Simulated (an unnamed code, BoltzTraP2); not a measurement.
**Band extrema and thermoelectric coefficients of NaN3**

How do electrons and holes move in NaN3? Find the band edges, their curvature and the transport coefficients against doping.

Main program and level: unnamed code; DFT PBEsol, scalar-relativistic, plane waves, PAW.

## 1. Set-up

Symmetry: C2/m, No. 12, monoclinic system. The conventional cell has a = 7.285 Å, b = 5.687 Å, c = 4.743 Å, α = 90.00°, β = 117.26°, γ = 90.00°. Nearest to Na lie 4 N at 2.37 to 2.96 Å. Nearest to N lie 2 Na at 2.37 Å. Nearest to N lie 1 N at 1.12 Å and 1 Na at 2.96 Å. Farther neighbours and most contacts between anions are not listed.

## 2. A first look on a coarse mesh

A cheap first run: it tells metal from semiconductor and sets the mesh and the occupations of what follows.

The input, input.yaml:

```yaml
crystal:
  lattice:
    - [3.642304, -2.843737, 0.0]
    - [3.642304, 2.843737, 0.0]
    - [-2.172692, 0.0, 4.216117]
  atoms:
    - { symbol: Na, position: [0.0, 0.0, 0.0] }
    - { symbol: "N", position: [0.0, 0.0, 0.5], spin: 1.0 }
    - { symbol: "N", position: [0.456531, 0.456531, 0.367486] }
    - { symbol: "N", position: [0.543469, 0.543469, 0.632514] }
kpoints:
  mp_grid: { grid: [4, 4, 4] }
hamiltonian:
  xc: pbesol
scf:
  occupations: { method: gaussian, width: 0.1 }
  lower_state_search: "off"
output:
  forces: true
  stress: true
  eigenvalues: true
  populations: true
magnetization:
  spin_polarized: true
```

Command:

```
$ dft run input.yaml --threads 2 --pin off --max-ram 5120MiB --backend cpu --events-out ev --progress --plain --runs-dir out
```

Numbers of over 12 decimals in the logs are rounded to 6 here.

What it wrote:

```text
Engine: dft, x86_64-unknown-linux-gnu
Pseudopotentials: kind: paw
Pseudopotential: Na, paw, valence charge 9, recommended cutoff 420 eV (normal), Na.paw
Pseudopotential: N, paw, valence charge 5, recommended cutoff 420 eV (normal), N.paw
Functional definition: PBEsol
  exchange = pbesol_x
  correlation = pbesol_c
Crystal: 4 atoms, lattice volume = 87.339 Å³
Basis set: ecut = 420 eV, 1705 PW (Γ), exchange–correlation on 64×64×64 points (8 copies of the dense FFT grid, shifted against one another)
Bands: 17, of which v1, the nominal top of the filled ones, is band 12 counted from 1 (11 counted from 0)
Symmetry: 4 space group operations
Space group: C2/m (ITA 12), of the structure as read, at distance tolerance 4.4e-5 Å
Magnetic group: BNS 12.58 (UNI 65), of the structure as read, at distance tolerance 4.4e-5 Å
k-points: 24 of 64
Non-local potential: Na, projectors of the file, l = 0: 3, l = 1: 2, l = 2: 1
Non-local potential: N, projectors of the file, l = 0: 2, l = 1: 2, l = 2: 1
PAW form: soft (Blöchl's): semilocal exchange-correlation on the pseudo side does not see the compensation charge
PAW frozen core: Na, regenerated for the run's functional, and the local potential with it (the file was generated under x = pbe(κ = 0.804, μ = 0.219515), c = pbe(β = 0.066725))
PAW frozen core: N, regenerated for the run's functional, and the local potential with it (the file was generated under x = pbe(κ = 0.804, μ = 0.219515), c = pbe(β = 0.066725))
PAW one-centre angular grid: Na, 110 points (default); XC on 64 Gauss nodes
PAW one-centre angular grid: N, 110 points (default); XC on 64 Gauss nodes
Initial density: superposition of atomic densities (chi_scale 0.1, normalization cell, long waves kept (reshape's long-wave potential 0.02 eV rms))
Starting moments: Σ|m| = 1 μB on 1 of 4 sites
Initial wavefunctions: pseudopotential atomic-orbital guess
Functional: x = pbesol(κ = 0.804, μ = 0.123457), c = pbesol(β = 0.046)
SCF iter   1: F=—  HF=-2609.245219 eV  |F-HF|=—  |Δ(HF+E_count)|=         —  Δρ=5.47e-2 (↑4.99e-2 ↓5.47e-2)  dr2=4.76e0  dr2_m=8.15e-1  M=2.000 μB ∫|m|=2.013 μB  β_m=1.00  ethr=3.10e-3  ⟨swp⟩=5.5  Hψ=3969  notcnv=0
preconditioner: auto → none  [insulator: Δε(μ)=0.583 eV  Ē_g=9.308 eV  σ=0.100 eV  W_gap=1.00  n_scr=14 (ndim 8)  ℏωp=14.9 eV  f_vac=0.040  D(μ)=0.00/eV (n_scr^D=0)  ε∞_Penn≈3.6]
SCF iter   2: F=—  HF=-2608.149069 eV  |F-HF|=—  |Δ(HF+E_count)|=    1.10e0  Δρ=2.48e-2 (↑2.48e-2 ↓2.46e-2)  dr2=1.49e0  dr2_m=4.16e-3  M=2.000 μB ∫|m|=2.032 μB  β_m=1.00  ethr=3.10e-3  ⟨swp⟩=3.0  Hψ=2005  notcnv=0  defer=24
SCF iter   3: F=—  HF=-2607.587492 eV  |F-HF|=—  |Δ(HF+E_count)|=   5.62e-1  Δρ=8.47e-3 (↑8.47e-3 ↓8.19e-3)  dr2=1.38e-1  dr2_m=2.16e-3  M=2.000 μB ∫|m|=2.049 μB  β_m=1.00  ethr=3.10e-3  ⟨swp⟩=2.5  Hψ=1905  notcnv=0  defer=42
SCF iter   4: F=—  HF=-2607.589615 eV  |F-HF|=—  |Δ(HF+E_count)|=   2.12e-3  Δρ=3.78e-3 (↑3.78e-3 ↓3.17e-3)  dr2=2.90e-2  dr2_m=1.11e-3  M=2.000 μB ∫|m|=2.049 μB  β_m=1.00  ethr=5.75e-4  ⟨swp⟩=2.7  Hψ=1952  notcnv=0  defer=34
SCF iter   5: F=—  HF=-2607.607176 eV  |F-HF|=—  |Δ(HF+E_count)|=   1.76e-2  Δρ=2.91e-3 (↑1.86e-3 ↓2.91e-3)  dr2=1.77e-2  dr2_m=5.70e-4  M=2.000 μB ∫|m|=2.062 μB  β_m=1.00  ethr=1.21e-4  ⟨swp⟩=2.0  Hψ=1320  notcnv=0  defer=34
SCF iter   6: F=—  HF=-2607.613661 eV  |F-HF|=—  |Δ(HF+E_count)|=   6.48e-3  Δρ=7.78e-4 (↑6.83e-4 ↓7.78e-4)  dr2=6.97e-4  dr2_m=8.62e-5  M=2.000 μB ∫|m|=2.059 μB  β_m=1.00  ethr=7.38e-5  ⟨swp⟩=2.1  Hψ=1615  notcnv=0  defer=31
SCF iter   7: F=—  HF=-2607.619197 eV  |F-HF|=—  |Δ(HF+E_count)|=   5.54e-3  Δρ=6.10e-4 (↑4.96e-4 ↓6.10e-4)  dr2=1.22e-3  dr2_m=9.64e-6  M=2.000 μB ∫|m|=2.061 μB  β_m=0.30  ethr=2.90e-6  ⟨swp⟩=2.0  Hψ=1250  notcnv=0  defer=31
Mixer restart at iter 7: flushing history
spin-set hold released at iteration 7 (site moments contracting): the magnetisation degrees of freedom join the quasi-Newton model from the next iteration; the mixer history was flushed
SCF iter   8: F=—  HF=-2607.621773 eV  |F-HF|=—  |Δ(HF+E_count)|=   2.58e-3  Δρ=2.19e-4 (↑2.19e-4 ↓1.43e-4)  dr2=6.55e-5  dr2_m=4.28e-6  M=2.000 μB ∫|m|=2.059 μB  β_m=0.44  ethr=2.90e-6  ⟨swp⟩=2.0  Hψ=1051  notcnv=0  defer=31
SCF iter   9: F=—  HF=-2607.624064 eV  |F-HF|=—  |Δ(HF+E_count)|=   2.29e-3  Δρ=2.62e-4 (↑1.63e-4 ↓2.62e-4)  dr2=1.59e-4  dr2_m=4.38e-6  M=2.000 μB ∫|m|=2.061 μB  β_m=0.49  ethr=2.73e-7  ⟨swp⟩=2.0  Hψ=1124  notcnv=0  defer=31
SCF iter  10: F=—  HF=-2607.624633 eV  |F-HF|=—  |Δ(HF+E_count)|=   5.69e-4  Δρ=6.63e-5 (↑2.76e-5 ↓6.63e-5)  dr2=1.16e-6  dr2_m=1.37e-6  M=2.000 μB ∫|m|=2.060 μB  β_m=0.61  ethr=2.73e-7  ⟨swp⟩=2.0  Hψ=1121  notcnv=0  defer=31
SCF iter  11: F=—  HF=-2607.624629 eV  |F-HF|=—  |Δ(HF+E_count)|=   3.80e-6  Δρ=3.54e-5 (↑1.27e-5 ↓3.54e-5)  dr2=2.56e-7  dr2_m=4.37e-7  M=2.000 μB ∫|m|=2.061 μB  β_m=0.81  ethr=4.83e-9  ⟨swp⟩=2.0  Hψ=1121  notcnv=0  defer=31
iter 12 did not close the SCF: its close was put off for a magnetic moment that had not settled (scf_convergence_deferred on its scf_iter line)
SCF iter  12: F=-2607.624630 eV  HF=-2607.624630 eV  |F-HF|=5.19e-8  |Δ(HF+E_count)|=   6.83e-7  Δρ=1.43e-5 (↑4.47e-6 ↓1.43e-5)  dr2=5.41e-8  dr2_m=6.53e-8  M=2.000 μB ∫|m|=2.061 μB  β_m=0.90  ethr=4.17e-10  ⟨swp⟩=7.9  Hψ=3883  notcnv=0
SCF iter  13: F=-2607.624630 eV  HF=-2607.624630 eV  |F-HF|=1.82e-8  |Δ(HF+E_count)|=   1.54e-7  Δρ=4.54e-6 (↑3.56e-6 ↓4.54e-6)  dr2=2.89e-8  dr2_m=6.16e-9  M=2.000 μB ∫|m|=2.061 μB  ethr=2.25e-10  ⟨swp⟩=2.5  Hψ=3129  notcnv=0
SCF 1 converged in 13 iterations: F = -2607.624630 eV  dr2 = 2.89e-8
  greatest PAW one-centre occupation: 0.999 electrons in one spin orbital (limit 2), on the Na atom at site 0 (counted from 0), in its partial waves of l = 0
SCF converged after 13 iterations
Magnetization: 2.0000 μB (13.0000 up, 11.0000 down)
Absolute magnetization: 2.0612 μB (∫|ρ↑−ρ↓|, with the PAW one-centre terms)
Spin contamination: 0.0208 ħ² per cell (⟨S²⟩ above its minimum at these occupations)
Per-site moments (μB) at R_I (Å): [(-0.00534582, 0.978248), (1.608561, 0.978248), (0.00295275, 0.461533), (0.00295275, 0.461533)]
Free energy (F): -2607.624630 eV
Harris-Foulkes:  -2607.624630 eV  (|F-HF|=1.82e-8)
Internal energy: -2607.624630 eV  (E = F + TS)
E sigma→0 (E₀):  -2607.624630 eV
Entropy (-TS):   -0.000000 eV (-0.000 meV/atom)
Fermi energy:    1.487351 eV
--- Per-component energies (eV) ---
  E_band       = -354.978189
  E_kinetic    = 492.962694
  E_local      = -2407.903432  (includes V_loc(G=0)·N_el)
  E_nonlocal   = 259.379426
  E_hartree    = 831.164504
  E_xc         = -208.466374
  E_vxc        = -265.952103  (∫ρ·V_xc dr)
  E_paw        = -620.075396  (= ΣΔE_a)
  E_vpaw       = -95.799391  (= ΣTr[D̂ρ^β])
  E_aug_tail   = 0.000225  (compensation charges beyond the density's cutoff)
  E_ewald      = -954.825267
  E_core_change = 0.138990  (= ΣΔE_core)
  E_smearing   = -0.000000  (= −TS)
  E_closure    = -0.000000  (closes the sum)
  Σ components = -2607.624630   (vs F -2607.624630, Δ=0.00e0)
--- Forces (eV/Å), atoms counted from 1 ---
  atom   1  Na    -0.00000000     0.00000000     0.00000000
  atom   2  N      0.00000000     0.00000000    -0.00000000
  atom   3  N      0.07867145     0.00000000     1.77273393
  atom   4  N     -0.07867145     0.00000000    -1.77273393
  max |Σ_I F_I| component: 0.00e0 eV/Å
--- Stress (GPa, compression-positive) ---
       -0.705987       0.000000       0.151805
        0.000000       0.164982       0.000000
        0.151862       0.000000      -3.806807
  P = ⅓ Tr σ = -1.4493 GPa (-14.493 kbar)
--- Band table (eV; the first three rows and the last of 48) ---
  k-point 0 ↑: bands = [... 8 lower, -6.3958, -5.4827, -0.8967, -0.5661, -0.0588, 2.6680, 2.7206, 4.4088, ... 1 higher]
  k-point 1 ↑: bands = [... 8 lower, -6.4177, -5.3161, -0.9089, -0.5723, -0.2974, 2.8001, 2.8057, 4.8377, ... 1 higher]
  k-point 2 ↑: bands = [... 8 lower, -6.4362, -5.1485, -0.9302, -0.5777, -0.5290, 2.8838, 2.9210, 5.8139, ... 1 higher]
  k-point 23 ↓: bands = [... 8 lower, -6.4508, -5.1969, 0.6636, 2.0500, 2.3118, 2.5520, 2.6273, 7.1586, ... 1 higher]
--- Löwdin populations: 4 sites ---
  site symbol       q [e]    m [muB]
     0     Na      8.3202    -0.0361
     1      N      5.6448     2.0593
     2      N      4.9231    -0.0106
     3      N      4.9231    -0.0106
  spilling = 0.007864 (of n_electrons = 24.000000)
```

Wall time 1.7 s (2 threads of Intel Xeon 6975P-C (Granite Rapids), shared host); peak memory 0.4 GiB.

A gap read on the k-mesh alone can miss the band edges.

This step gave:

* free energy: -2607.6246 eV
* magnetization: 2.000 μB
* absolute magnetization: 2.061 μB
* site moments: -0.005346, 1.609, 0.002953, 0.002953 μB
* pressure: -1.449 GPa
* energy per atom: -651.9062 eV
* volume per atom: 21.83 Å³
* gap by spin: 2.280, 0.6104 eV
* VBM k: 0, 0, 0
* CBM k: 0, -0.5, 0
* gap on the ground-state mesh: 0.6104 eV
* direct gap on the ground-state mesh: 0.7706 eV

Site moment by atom:

```csv
atom,site moment (μB)
Na1,-0.01
N2,1.61
N3,0.00
N4,0.00
```

Force by atom:

| atom | x (eV/Å) | y (eV/Å) | z (eV/Å) | size |
| --- | --- | --- | --- | --- |
| Na1 | 0.00 | 0.00 | 0.00 | 0.00 |
| N2 | 0.00 | 0.00 | 0.00 | 0.00 |
| N3 | 0.08 | 0.00 | 1.77 | 1.77 |
| N4 | -0.08 | 0.00 | -1.77 | 1.77 |

The cell starts stretched (-1.4 GPa), and the mesh shows a gap of 0.61 eV.

(Part 1 of 5 ends here.)

[Launcher and loader lines and one remark on files are left out of these logs.]

[Logs are printed without paths, hosts, clocks, repeated set-up lines and the standing remarks that a program may print on its own settings, such as how far it seeks lower states.]

[Hosts, paths, dates, database ids (printed as entryN), source tags and the programs' standing remarks are cut or masked in the printed files.]
